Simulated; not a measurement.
# NdAl3Pd2: which magnetic order is lowest, part 2 of 2

A self-consistent run ends on one state, which hangs on the start. Several orders of NdAl3Pd2 are therefore started and their energies compared.

Plane-wave spin-polarised DFT; first run at PBE with U = 6 eV on Nd f; each input names its own settings.

So far. Step 2 (Run 1 (ferro +)): The run ends ferromagnetic, with moments up to 3.03 μB. Step 3 (Start 2: antiferro q=(0,0,1/2) +−): The run ends antiferromagnetic, with moments up to 3.03 μB, 0.233 meV an atom below the first run in free energy.

In doubt: a part-filled 4f shell, where there is one, can sit in one of many states (step 6), so energies may not be the lowest and differences between runs may mislead; couplings from runs with rigid moments are approximate, which bears on exchange couplings and what follows from them; derivatives with an open 4f shell can jump between states (in some of the runs), which bears on exchange couplings and what follows from them.

**4. Order 3, typed as antiferro q=(0,1/2,0) +−**

Level of this step: PBE with U = 6 eV on Nd f; plane-wave spin-polarised DFT, collinear, default PAW files, self-consistent single point.

To compare like with like, the orbital state of the lowest run so far is carried over.

This order needs a doubled cell of 12 atoms.

This run holds the same structure in another cell (b 5.460 → 10.920 Å, c 8.406 → 4.203 Å).

input.yaml reads:

```yaml
crystal:
  lattice:
    - [5.4598964603, 0.0, 0.0]
    - [-5.4598964602, 9.4568180732, 0.0]
    - [0.0, 0.0, 4.20297352]
  atoms:
    - { symbol: Nd, position: [0.0, 0.0, 0.0], spin: 3.0 }
    - { symbol: Nd, position: [0.0, 0.5, 0.0], spin: -3.0 }
    - { symbol: Al, position: [0.0, 0.25, 0.5] }
    - { symbol: Al, position: [0.0, 0.75, 0.5] }
    - { symbol: Al, position: [0.5, 0.25, 0.5] }
    - { symbol: Al, position: [0.5, 0.75, 0.5] }
    - { symbol: Al, position: [0.5, 0.0, 0.5] }
    - { symbol: Al, position: [0.5, 0.5, 0.5] }
    - { symbol: Pd, position: [0.33333333, 0.333333335, 0.0] }
    - { symbol: Pd, position: [0.33333333, 0.833333335, 0.0] }
    - { symbol: Pd, position: [0.66666667, 0.166666665, 0.0] }
    - { symbol: Pd, position: [0.66666667, 0.666666665, 0.0] }
magnetization:
  spin_polarized: true
kpoints:
  mp_grid: { grid: [10, 5, 10] }
hamiltonian:
  xc: pbe
  hubbard:
    occupation_matrices:
      a0_more:
        matrix:
          - [0.1172, 0.0, 0.0, 0.0, 0.0, 0.0, 0.312]
          - [0.0, 0.6676, 0.0, 0.0, 0.4642, 0.0, 0.0]
          - [0.0, 0.0, 0.6676, 0.4642, 0.0, 0.0, 0.0]
          - [0.0, 0.0, 0.4642, 0.3337, 0.0, 0.0, 0.0]
          - [0.0, 0.4642, 0.0, 0.0, 0.3337, 0.0, 0.0]
          - [0.0, 0.0, 0.0, 0.0, 0.0, 0.0081, 0.0]
          - [0.312, 0.0, 0.0, 0.0, 0.0, 0.0, 0.8833]
      a0_less:
        matrix:
          - [0.0043, 0.0, 0.0, 0.0, 0.0, 0.0, -0.0002]
          - [0.0, 0.0045, 0.0, 0.0, -0.0003, 0.0, 0.0]
          - [0.0, 0.0, 0.0045, -0.0003, 0.0, 0.0, 0.0]
          - [0.0, 0.0, -0.0003, 0.0049, 0.0, 0.0, 0.0]
          - [0.0, -0.0003, 0.0, 0.0, 0.0049, 0.0, 0.0]
          - [0.0, 0.0, 0.0, 0.0, 0.0, 0.0065, 0.0]
          - [-0.0002, 0.0, 0.0, 0.0, 0.0, 0.0, 0.0066]
    sites:
      - { site: 0, l: f, u_eff: 6.0, starting_ns: [{ spin: up, occupation_matrix: a0_more }, { spin: down, occupation_matrix: a0_less }] }
      - { site: 1, l: f, u_eff: 6.0, starting_ns: [{ spin: up, occupation_matrix: a0_less }, { spin: down, occupation_matrix: a0_more }] }
scf:
  occupations: { method: fermi_dirac, width: 0.1 }
  lower_state_search: "off"
checkpoint:
  write: ground.run
  compress: false
  write_wavefunctions: false
  write_every: 100000
```

Started as:

```sh
$ dft run input.yaml --threads 4 --pin off --max-ram 8192MiB --backend cpu --events-out ev --progress --plain --runs-dir out
```

Numbers of over 12 decimals in the logs are rounded to 6 here.

Log:

```text
Warning: crystal.symmetry: narrowed to the stabiliser of the occupation matrices — unitary ops 8 → 4, anti-unitary 8 → 4; lowered by the specified shells (site 0, l: f), (site 1, l: f); largest admitted image defect 2.8e-11, smallest excluded 9.3e-1 — at a splitting's scale: the group the occupation matrices' own texture admits
[...]
SCF iter  14: F=—  HF=-45778.537857 eV  |F-HF|=—  |Δ(HF+E_count)|=   4.77e-1  Δρ=1.88e-1 (↑1.87e-1 ↓1.88e-1)  dr2=2.23e2  dr2_m=3.02e1  M=0.004 μB ∫|m|=14.390 μB  β_m=1.00  ethr=3.10e-3  ⟨swp⟩=5.5  Hψ=42768  notcnv=0  defer=1393
SCF iter  15: F=—  HF=-45771.196846 eV  |F-HF|=—  |Δ(HF+E_count)|=    7.34e0  Δρ=1.81e-1 (↑1.79e-1 ↓1.81e-1)  dr2=2.04e2  dr2_m=2.80e1  M=-0.002 μB ∫|m|=14.306 μB  β_m=1.00  ethr=3.10e-3  ⟨swp⟩=7.2  Hψ=45924  notcnv=0  defer=1448
Error: SIGTERM received: cancelled by the caller after 15 completed SCF iterations
```

The job ended after 5.5 min (4 threads of Arm Neoverse V1, shared host; peak memory 4 GiB).

Residual by cycle:

cycle, log10 residual and a bar from the least value:
```
        1        3.4 ######################
        2        2.7 #########
        4        3.9 ##############################
        5        2.1 
        6        2.9 ############
        7        2.2 #
        9        2.3 ##
       10        2.4 ####
       11        2.4 #####
       12        2.4 #####
       14        2.3 ###
       15        2.3 ###
```

The run was cut off at its time limit.

After 15 cycles the residual stands at 204.

The program's message: “Error: SIGTERM received: cancelled by the caller after 15 completed SCF iterations”

**5. Run 4 (antiferro q=(0,1/2,1/2) +−)**

The shells start from the occupation matrices of the lowest run so far, in the hope that the orders share one orbital state.

This order needs a doubled cell of 12 atoms.

This run holds the same structure in another cell (b 5.460 → 10.920 Å, c 8.406 → 6.890 Å, α 90.0 → 37.6°, β 90.0 → 113.3°).

Changes to input.yaml since step 4:

```diff
@@ -4,3 +4,3 @@
     - [-5.4598964602, 9.4568180732, 0.0]
-    - [0.0, 0.0, 4.20297352]
+    - [-2.7299482301, 4.7284090366, 4.20297352]
   atoms:
@@ -8,8 +8,8 @@
     - { symbol: Nd, position: [0.0, 0.5, 0.0], spin: -3.0 }
-    - { symbol: Al, position: [0.0, 0.25, 0.5] }
-    - { symbol: Al, position: [0.0, 0.75, 0.5] }
-    - { symbol: Al, position: [0.5, 0.25, 0.5] }
-    - { symbol: Al, position: [0.5, 0.75, 0.5] }
+    - { symbol: Al, position: [0.0, 0.0, 0.5] }
+    - { symbol: Al, position: [0.0, 0.5, 0.5] }
     - { symbol: Al, position: [0.5, 0.0, 0.5] }
     - { symbol: Al, position: [0.5, 0.5, 0.5] }
+    - { symbol: Al, position: [0.5, 0.75, 0.5] }
+    - { symbol: Al, position: [0.5, 0.25, 0.5] }
     - { symbol: Pd, position: [0.33333333, 0.333333335, 0.0] }
```

Log:

```text
Warning: crystal.symmetry: narrowed to the stabiliser of the occupation matrices — unitary ops 8 → 4, anti-unitary 8 → 4; lowered by the specified shells (site 0, l: f), (site 1, l: f); largest admitted image defect 2.8e-11, smallest excluded 9.3e-1 — at a splitting's scale: the group the occupation matrices' own texture admits
[...]
Mixer restart at iter 17: flushing history
spin-set hold released at iteration 17 (site moments' squared step at or under half its running peak, from the soft ceiling on): the magnetisation degrees of freedom join the quasi-Newton model from the next iteration; the mixer history was flushed
SCF iter  18: F=—  HF=-45794.123564 eV  |F-HF|=—  |Δ(HF+E_count)|=    2.38e1  Δρ=2.34e-1 (↑2.34e-1 ↓2.04e-1)  dr2=2.81e2  dr2_m=5.27e1  M=-6.786 μB ∫|m|=7.404 μB  β_m=0.15  ethr=3.10e-3  ⟨swp⟩=10.6  Hψ=77754  notcnv=3  defer=2154  recentre
```

It took 5.6 min on 4 threads; peak memory 3.7 GiB.

Residual by cycle:

cycle, log10 residual and a bar from the least value:
```
        1        3.4 ######################
        3        2.5 #######
        4        3.9 ##############################
        6        2.9 #############
        7        2.2 ####
        9        2.0 
       10        2.4 ######
       12        2.4 ######
       13        2.3 #####
       15        2.3 #####
       16        2.1 #
       18        2.4 #######
```

The run was cut off at its time limit.

After 18 cycles the residual stands at 281.

**6. Start 5: ferro +**

A self-consistent run from these starting moments shows which magnetic state they lead to.

An open shell under U can end in several orbital states, so this order is run again from the occupation matrices of the lowest run so far.

input.yaml reads:

```yaml
crystal:
  lattice:
    - [5.4598964603, 0.0, 0.0]
    - [-2.7299482301, 4.7284090366, 0.0]
    - [0.0, 0.0, 4.20297352]
  atoms:
    - { symbol: Nd, position: [0.0, 0.0, 0.0], spin: 3.0 }
    - { symbol: Al, position: [0.0, 0.5, 0.5] }
    - { symbol: Al, position: [0.5, 0.5, 0.5] }
    - { symbol: Al, position: [0.5, 0.0, 0.5] }
    - { symbol: Pd, position: [0.33333333, 0.66666667, 0.0] }
    - { symbol: Pd, position: [0.66666667, 0.33333333, 0.0] }
magnetization:
  spin_polarized: true
kpoints:
  mp_grid: { grid: [10, 10, 10] }
hamiltonian:
  xc: pbe
  hubbard:
    occupation_matrices:
      a0_more:
        matrix:
          - [0.1172, 0.0, 0.0, 0.0, 0.0, 0.0, 0.312]
          - [0.0, 0.6676, 0.0, 0.0, 0.4642, 0.0, 0.0]
          - [0.0, 0.0, 0.6676, 0.4642, 0.0, 0.0, 0.0]
          - [0.0, 0.0, 0.4642, 0.3337, 0.0, 0.0, 0.0]
          - [0.0, 0.4642, 0.0, 0.0, 0.3337, 0.0, 0.0]
          - [0.0, 0.0, 0.0, 0.0, 0.0, 0.0081, 0.0]
          - [0.312, 0.0, 0.0, 0.0, 0.0, 0.0, 0.8833]
      a0_less:
        matrix:
          - [0.0043, 0.0, 0.0, 0.0, 0.0, 0.0, -0.0002]
          - [0.0, 0.0045, 0.0, 0.0, -0.0003, 0.0, 0.0]
          - [0.0, 0.0, 0.0045, -0.0003, 0.0, 0.0, 0.0]
          - [0.0, 0.0, -0.0003, 0.0049, 0.0, 0.0, 0.0]
          - [0.0, -0.0003, 0.0, 0.0, 0.0049, 0.0, 0.0]
          - [0.0, 0.0, 0.0, 0.0, 0.0, 0.0065, 0.0]
          - [-0.0002, 0.0, 0.0, 0.0, 0.0, 0.0, 0.0066]
    sites:
      - { site: 0, l: f, u_eff: 6.0, starting_ns: [{ spin: up, occupation_matrix: a0_more }, { spin: down, occupation_matrix: a0_less }] }
scf:
  occupations: { method: fermi_dirac, width: 0.1 }
  lower_state_search: "off"
checkpoint:
  write: ground.run
  compress: false
  write_wavefunctions: false
  write_every: 100000
```

Log:

```text
[...]
Crystal: 6 atoms, lattice volume = 108.507 Å³
Basis set: ecut = 420 eV, 2109 PW (Γ)
Bands: 38, of which v1, the nominal top of the filled ones, is band 30 counted from 1 (29 counted from 0)
Symmetry: 12 space group operations
k-points: 116 of 1000
[...]
Starting moments: Σ|m| = 3 μB on 1 of 6 sites
[...]
Free energy (F): -22893.391579 eV
[...]
Internal energy: -22893.299853 eV  (E = F + TS)
E sigma→0 (E₀):  -22893.345716 eV
Entropy (-TS):   -0.091726 eV (-15.288 meV/atom)
Fermi energy:    12.862452 eV
[...]
--- Specified on-site occupations, and those of the state reported ---
  electrons in the specified blocks: 3.0474 specified, 3.0477 found
[...]
Occupation matrices written to <dir>
[key lines of the parts left out:]
SCF converged after 46 iterations
Magnetization: 3.1117 μB (31.0558 up, 27.9442 down)
```

Wall time 1.9 min (4 threads); peak memory 1.1 GiB.

The run ends ferromagnetic, with moments up to 3.03 μB.

It ends on the same state as the earlier run of this order.

**7. The states side by side**

Lowest of the starts tried; no proof of the ground state. Ranking, by row:

```csv
typed order,final state,order kept,energy over the lowest (meV an atom),energy (meV a magnetic atom),largest moment (μB),net moment (μB a cell),atoms
"antiferro q=(0,0,1/2) +-",antiferromagnetic,yes,0,0,3.031,0,12
ferro +,ferromagnetic,yes,0.233,1.397,3.025,3.112,6
```

**8. Summary of results**

| Property | Result |
| --- | --- |
| lowest state found | antiferromagnetic (typed antiferro q=(0,0,1/2) +−) |
| largest site moment in that state | 3.03 μB |
| net moment a cell in that state | 0 μB |
| next state | ferromagnetic, 1.40 meV a magnetic atom higher |

In words: Of the runs that finished, the antiferromagnetic state from the start «antiferro q=(0,0,1/2) +−» lies lowest, with moments up to 3.03 μB, 1.4 meV a magnetic atom below the next, a ferromagnetic state. The two lowest states lie so close that the mesh, the functional or spin–orbit coupling could swap them. The moments on Nd change by no more than 1 % between the orders, so they keep their size. A coupling run on the lowest state with moments reads a negative rotation (-0.26 meV a cell at q = (0.30, 0.30, -0.50) of its cell, a point of a coarse mesh), so another order, collinear or not, may lie lower; for orders in the ranking the self-consistent energies outweigh this reading. Not in the ranking, since the run did not finish: «antiferro q=(0,1/2,0) +−» and «antiferro q=(0,1/2,1/2) +−».

What this leaves open: Only free energies at a smearing of 0.1 eV are compared; with states at the Fermi level the differences shift at zero width. Only 2 distinct collinear end states were compared; further patterns, canted and longer-period orders are not in the ranking. The cell is a computed entry of a database, at its computed volume; whether it is the phase that this substance takes at low temperature was not checked, so the results belong to this structure alone. The program's own search for lower states was off in the run that this rests on. Open f shells have many stationary orbital fillings and no spin–orbit coupling acts here, so the state need not be the lowest and spin-only moments miss the orbital part.

[Logs and program files are shortened in this print: banners, set-up blocks, solver, clock and traceback lines can be left out without a mark of their own.]

[Logs are printed without paths, hosts, clocks, repeated set-up lines and the standing remarks that a program may print on its own settings, such as how far it seeks lower states.]

[Hosts, paths, dates, database ids (printed as entryN), source tags and the programs' standing remarks are cut or masked in the printed files.]

[Where a cell is said to come from a database of computed structures, the database is the Materials Project.]
